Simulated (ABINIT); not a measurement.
**A GW chain in ABINIT: RbBr (Pm-3m)**

Aim: the G0W0 gap of RbBr (Pm-3m) on LDA, step by step.

Method: LDA and many-body steps on it, plane waves, in ABINIT 10.8.3.

This is a report of a sequence of runs, with most program output left out.

## 1. Set-up

The structure is cubic, space group Pm-3m (No. 221). Conventional cell: a = 4.126 Å, b = 4.126 Å, c = 4.126 Å, α = 90.00°, β = 90.00°, γ = 90.00°. Nearest to Rb lie 8 Br at 3.57 Å. Nearest to Br lie 8 Rb at 3.57 Å. Farther neighbours and most contacts between anions are not listed.

The cell and positions are those that the Materials Project relaxed with its own functionals (PBE, PBE+U or r2SCAN), kept fixed. This is not the form that RbBr usually takes at ambient conditions.

## 2. Ground state

This step: ABINIT 10.8.3; DFT, LDA, plane waves, norm-conserving pseudopotentials.

The ground-state density comes first.

Input file run.abi:

```
acell 3*1.0 Angstrom
rprim 
  4.126077300000 0.000000000000 0.000000000000
  0.000000000000 4.126077300000 0.000000000000
  0.000000000000 0.000000000000 4.126077300000
ntypat 2
znucl 37 35
natom 2
typat 1 2
xred 
  0.000000000000 0.000000000000 0.000000000000
  0.500000000000 0.500000000000 0.500000000000
pp_dirpath "pseudos"
pseudos "Rb.upf, Br.upf"
ecut 18
ngkpt 6 6 6
nshiftk 1
shiftk 0 0 0
kptopt 1
chksymbreak 0
nband 13
occopt 1
tolvrs 1e-10
nstep 60
prtwf 0
optforces 0
optstress 0
indata_prefix "in"
outdata_prefix "out"
tmpdata_prefix "tmp"
```

On the command line:

```bash
$ OMP_NUM_THREADS=1 mpirun -n 4 abinit run.abi > log
```

Elapsed: 5.4 s, on 4 MPI ranks of Arm Neoverse V1, shared host; peak memory 0.24 GiB; 21 s of CPU time.

This step gave:

```yaml
total_energy: -1170.5420 eV
gap: 3.673 eV
k_of_the_valence_top: 0.5, 0.5, 0
k_of_the_conduction_bottom: 0, 0, 0
least_direct_gap: 3.832 eV
```

The gap is indirect, with the least direct gap 0.16 eV higher.

## 3. Bands along the symmetry lines

Levels along a band path, at the cheap level, show where the edges lie and whether the meshes to come will hold them.

Input file run.abi:

```
acell 3*1.0 Angstrom
rprim 
  4.126077300000 0.000000000000 0.000000000000
  0.000000000000 4.126077300000 0.000000000000
  0.000000000000 0.000000000000 4.126077300000
ntypat 2
znucl 37 35
natom 2
typat 1 2
xred 
  0.000000000000 0.000000000000 0.000000000000
  0.500000000000 0.500000000000 0.500000000000
pp_dirpath "pseudos"
pseudos "Rb.upf, Br.upf"
ecut 18
iscf -2
irdden 1
kptopt 0
nkpt 50
kpt 
  0.00000000 0.00000000 0.00000000
  0.00000000 0.06250000 0.00000000
  0.00000000 0.12500000 0.00000000
  0.00000000 0.18750000 0.00000000
  0.00000000 0.25000000 0.00000000
  0.00000000 0.31250000 0.00000000
  0.00000000 0.37500000 0.00000000
  0.00000000 0.43750000 0.00000000
  0.00000000 0.50000000 0.00000000
  0.06250000 0.50000000 0.00000000
  0.12500000 0.50000000 0.00000000
  0.18750000 0.50000000 0.00000000
  0.25000000 0.50000000 0.00000000
  0.31250000 0.50000000 0.00000000
  0.37500000 0.50000000 0.00000000
  0.43750000 0.50000000 0.00000000
  0.50000000 0.50000000 0.00000000
  0.43750000 0.43750000 0.00000000
  0.37500000 0.37500000 0.00000000
  0.31250000 0.31250000 0.00000000
  0.25000000 0.25000000 0.00000000
  0.18750000 0.18750000 0.00000000
  0.12500000 0.12500000 0.00000000
  0.06250000 0.06250000 0.00000000
  0.00000000 0.00000000 0.00000000
  0.06250000 0.06250000 0.06250000
  0.12500000 0.12500000 0.12500000
  0.18750000 0.18750000 0.18750000
  0.25000000 0.25000000 0.25000000
  0.31250000 0.31250000 0.31250000
  0.37500000 0.37500000 0.37500000
  0.43750000 0.43750000 0.43750000
  0.50000000 0.50000000 0.50000000
  0.43750000 0.50000000 0.43750000
  0.37500000 0.50000000 0.37500000
  0.31250000 0.50000000 0.31250000
  0.25000000 0.50000000 0.25000000
  0.18750000 0.50000000 0.18750000
  0.12500000 0.50000000 0.12500000
  0.06250000 0.50000000 0.06250000
  0.00000000 0.50000000 0.00000000
  0.50000000 0.50000000 0.50000000
  0.50000000 0.50000000 0.43750000
  0.50000000 0.50000000 0.37500000
  0.50000000 0.50000000 0.31250000
  0.50000000 0.50000000 0.25000000
  0.50000000 0.50000000 0.18750000
  0.50000000 0.50000000 0.12500000
  0.50000000 0.50000000 0.06250000
  0.50000000 0.50000000 0.00000000
istwfk *1
nband 15
nbdbuf 2
tolwfr 1e-08
nstep 40
prtwf 0
prtvol 0
indata_prefix "in"
outdata_prefix "out"
tmpdata_prefix "tmp"
```

Wall time 7.1 s (4 MPI ranks); peak memory 0.24 GiB.

This step gave:

* gap: 3.673 eV
* k of the valence top: 0.5, 0.5, 0
* k of the conduction bottom: 0, 0, 0
* least direct gap: 3.832 eV

The gap is 3.673 eV, as in the run before at this level.

The electronic bands at the labelled points (eV, zero at the top of the highest filled band; v1 is the highest filled band, c1 the lowest empty one):

```csv
point,v4,v3,v2,v1,c1,c2,c3,c4
Γ,-9.01,-0.16,-0.16,-0.16,3.67,5.32,5.32,9.82
halfway,-8.98,-1.12,-0.20,-0.20,5.00,5.78,6.54,9.59
X,-8.96,-1.80,-0.24,-0.24,6.62,6.77,7.34,8.49
halfway,-8.94,-1.45,-0.70,-0.12,5.88,6.43,8.07,8.56
M,-8.92,-1.08,-1.08,0.00,4.99,5.96,7.79,7.79
halfway,-8.96,-1.10,-0.70,-0.16,5.58,6.22,7.34,8.60
Γ,-9.01,-0.16,-0.16,-0.16,3.67,5.32,5.32,9.82
halfway,-9.07,-0.89,-0.78,-0.78,6.53,7.24,7.24,7.74
R,-9.25,-1.38,-1.38,-1.38,7.95,7.95,7.95,9.17
halfway,-9.10,-1.33,-0.87,-0.61,6.47,7.13,7.14,8.73
X,-8.96,-1.80,-0.24,-0.24,6.62,6.77,7.34,8.49
jump to R,-9.25,-1.38,-1.38,-1.38,7.95,7.95,7.95,9.17
halfway,-9.09,-1.23,-1.23,-0.78,6.14,7.54,7.76,7.76
M,-8.92,-1.08,-1.08,0.00,4.99,5.96,7.79,7.79
```

## 4. Empty states on the mesh, 4×4×4 mesh, 62 bands

The sums over transitions need many empty states on a uniform mesh; this step solves for them.

Input file run.abi:

```
acell 3*1.0 Angstrom
rprim 
  4.126077300000 0.000000000000 0.000000000000
  0.000000000000 4.126077300000 0.000000000000
  0.000000000000 0.000000000000 4.126077300000
ntypat 2
znucl 37 35
natom 2
typat 1 2
xred 
  0.000000000000 0.000000000000 0.000000000000
  0.500000000000 0.500000000000 0.500000000000
pp_dirpath "pseudos"
pseudos "Rb.upf, Br.upf"
ecut 18
ngkpt 4 4 4
nshiftk 1
shiftk 0 0 0
kptopt 1
chksymbreak 0
irdden 1
istwfk *1
nband 62
prtvol 0
optdriver 6
gwr_task "HDIAGO"
paral_kgb 0
occopt 1
indata_prefix "in"
outdata_prefix "out"
tmpdata_prefix "tmp"
```

Wall time 16 s (4 MPI ranks); peak memory 0.88 GiB.

This step gave:

```yaml
gap: 3.673 eV
k_of_the_valence_top: 0.5, 0.5, 0
k_of_the_conduction_bottom: 0, 0, 0
least_direct_gap: 3.832 eV
k_points_computed: 10
lowest_point_of_the_top_converged_band_above_the_valence_top: 37.20 eV
```

On this mesh the gap is 3.673 eV.

## 5. Screening, 4×4×4 mesh, 54 bands, screening to 106.1 eV

The RPA dielectric matrix is built and inverted for each q.

This step: RPA screening on LDA, plane waves, norm-conserving pseudopotentials.

Changes to run.abi since step 4:

```diff
@@ -20,10 +20,11 @@
 chksymbreak 0
-irdden 1
 istwfk *1
-nband 62
-prtvol 0
-optdriver 6
-gwr_task "HDIAGO"
-paral_kgb 0
 occopt 1
+irdwfk 1
+optdriver 3
+nband 54
+ecuteps 3.9
+inclvkb 2
+awtr 1
+symchi 1
 indata_prefix "in"
```

Elapsed: 11 s, on 4 MPI ranks; peak memory 0.47 GiB; 43 s of CPU time.

This step gave:

```yaml
eps_infinity_with_local_fields_on_this_mesh_along_the_program_s_q_direction: 2.869
the_same_without_local_fields: 3.403
plasma_frequency: 17.72 eV
plane_waves_in_the_screening_matrix: 179
```

Local fields lower ε∞ by 16 %. On a Γ-centred mesh this coarse the value itself is usually too large, while a short band sum pulls it down.

## 6. Self-energy, 4×4×4 mesh, 54 bands, screening to 106.1 eV

The self-energy is evaluated for the states that the input lists, and the levels follow from it, in one-shot runs by the linearised quasiparticle equation.

This step: G0W0 on LDA, plane waves, norm-conserving pseudopotentials.

Changes to run.abi since step 5:

```diff
@@ -23,8 +23,17 @@
 irdwfk 1
-optdriver 3
+optdriver 4
 nband 54
+gwcalctyp 0
+ecutsigx 18
+symsigma 1
+nkptgw 2
+kptgw 
+  0.5000000000 0.5000000000 0.0000000000
+  0.0000000000 0.0000000000 0.0000000000
+bdgw 
+  6 10
+  6 11
 ecuteps 3.9
-inclvkb 2
-awtr 1
-symchi 1
+irdscr 1
+ppmodel 1
 indata_prefix "in"
```

Wall time 6 s (4 MPI ranks); peak memory 0.44 GiB; 24 s of CPU time.

Numbers from this step:

| Item | Value |
| --- | --- |
| G0W0 gap on the points computed | 6.118 eV |
| starting gap on the mesh | 3.673 eV |
| k of the valence top | 0.5, 0.5, 0 |
| k of the conduction bottom | 0, 0, 0 |
| Z at the valence top | 0.808 |
| Z at the conduction bottom | 0.857 |
| least direct G0W0 gap on the computed points | 6.294 eV |

The gap on the mesh goes from 3.67 eV to 6.12 eV, a correction of +2.44 eV.

Limits: finite bands, cutoff and mesh; no spin-orbit coupling; coarse k mesh. v1 is the top filled band, c1 the lowest empty one. The levels before and after the correction (eV, zero at the valence-band top of each column):

```csv
,conduction bottom,valence top
Kohn-Sham,3.67,0.00
G0W0,6.12,0.00
```

```csv
,level,energy (eV)
Kohn-Sham,(0.5 0.5 0) v3-v2,-1.078
Kohn-Sham,(0.5 0.5 0) v1,0.000
Kohn-Sham,(0.5 0.5 0) c1,4.993
Kohn-Sham,(0.5 0.5 0) c2,5.957
Kohn-Sham,Γ v3-v1,-0.159
Kohn-Sham,Γ c1,3.673
Kohn-Sham,Γ c2-c3,5.318
G0W0,(0.5 0.5 0) v3-v2,-1.217
G0W0,(0.5 0.5 0) v1,0.000
G0W0,(0.5 0.5 0) c1,7.556
G0W0,(0.5 0.5 0) c2,8.675
G0W0,Γ v3-v1,-0.176
G0W0,Γ c1,6.118
G0W0,Γ c2-c3,7.942
```

## 7. Where the time went

Times are wall times on 4 MPI ranks of Arm Neoverse V1, shared host, good to a factor of about two.

```csv
step,time,share,memory (GiB)
ground state,5.4 s,12 %,0.24
bands along the symmetry lines,7.1 s,16 %,0.24
empty states on the mesh,16 s,36 %,0.88
screening,11 s,24 %,0.47
self-energy,6 s,13 %,0.44
```

## 8. Summary of results

| Item | Value |
| --- | --- |
| LDA gap | 3.67 eV, indirect |
| G0W0 gap on the mesh | 6.12 eV |
| GW settings | 4×4×4 mesh, 54 bands, screening to 106.1 eV, Godby-Needs plasmon pole |
| known limits | not at the basis limit; no spin-orbit coupling; coarse k mesh |

**Reading.** G0W0 moves the gap on the mesh from 3.67 eV to 6.12 eV (+2.44 eV), with Z of 0.81 and 0.86 at the edges. Local fields lower the RPA ε∞ on this mesh from 3.40 to 2.87; a Γ-centred mesh this coarse tends to raise both, most where the direct gap is narrow, while a short band sum lowers them. Only 2 of the mesh's irreducible points were corrected, so a valley elsewhere could overtake. The dearest step here is «empty states on the mesh». Bands and cutoff are finite, so the gap is not at the basis limit. The miss can reach some tenths of an eV and take either sign; the mesh is an error of its own. In the G0W0 run levels were corrected at 2 k points alone, so a gap called «on the mesh» is the least over those, and an edge elsewhere would be missed. The 4×4×4 mesh is coarse for this cell, which bears on the long-range parts of exchange and screening. The many-body steps are scalar-relativistic: spin-orbit coupling is not in them.

[Paths, hosts, dates, memory and timing lines, banners, echoed tables and standing remarks are left out of the program output.]

[Logs are printed without paths, hosts, clocks, repeated set-up lines and the standing remarks that a program may print on its own settings, such as how far it seeks lower states.]

[Runs of the session that timed out or met a known fault of the program may be left out.]

[Hosts, paths, dates, database ids (printed as entryN), source tags and the programs' standing remarks are cut or masked in the printed files.]

[G0W0 gaps are taken among the corrected bands and points alone; a level outside them can change the order at an edge.]

[Where the unnamed code stands beside ABINIT at settings called matched, ABINIT's density can come from a denser mesh and the files from another edition; pairs whose starting gaps differed by over 0.03 eV were left out, so agreement reads better than it is.]
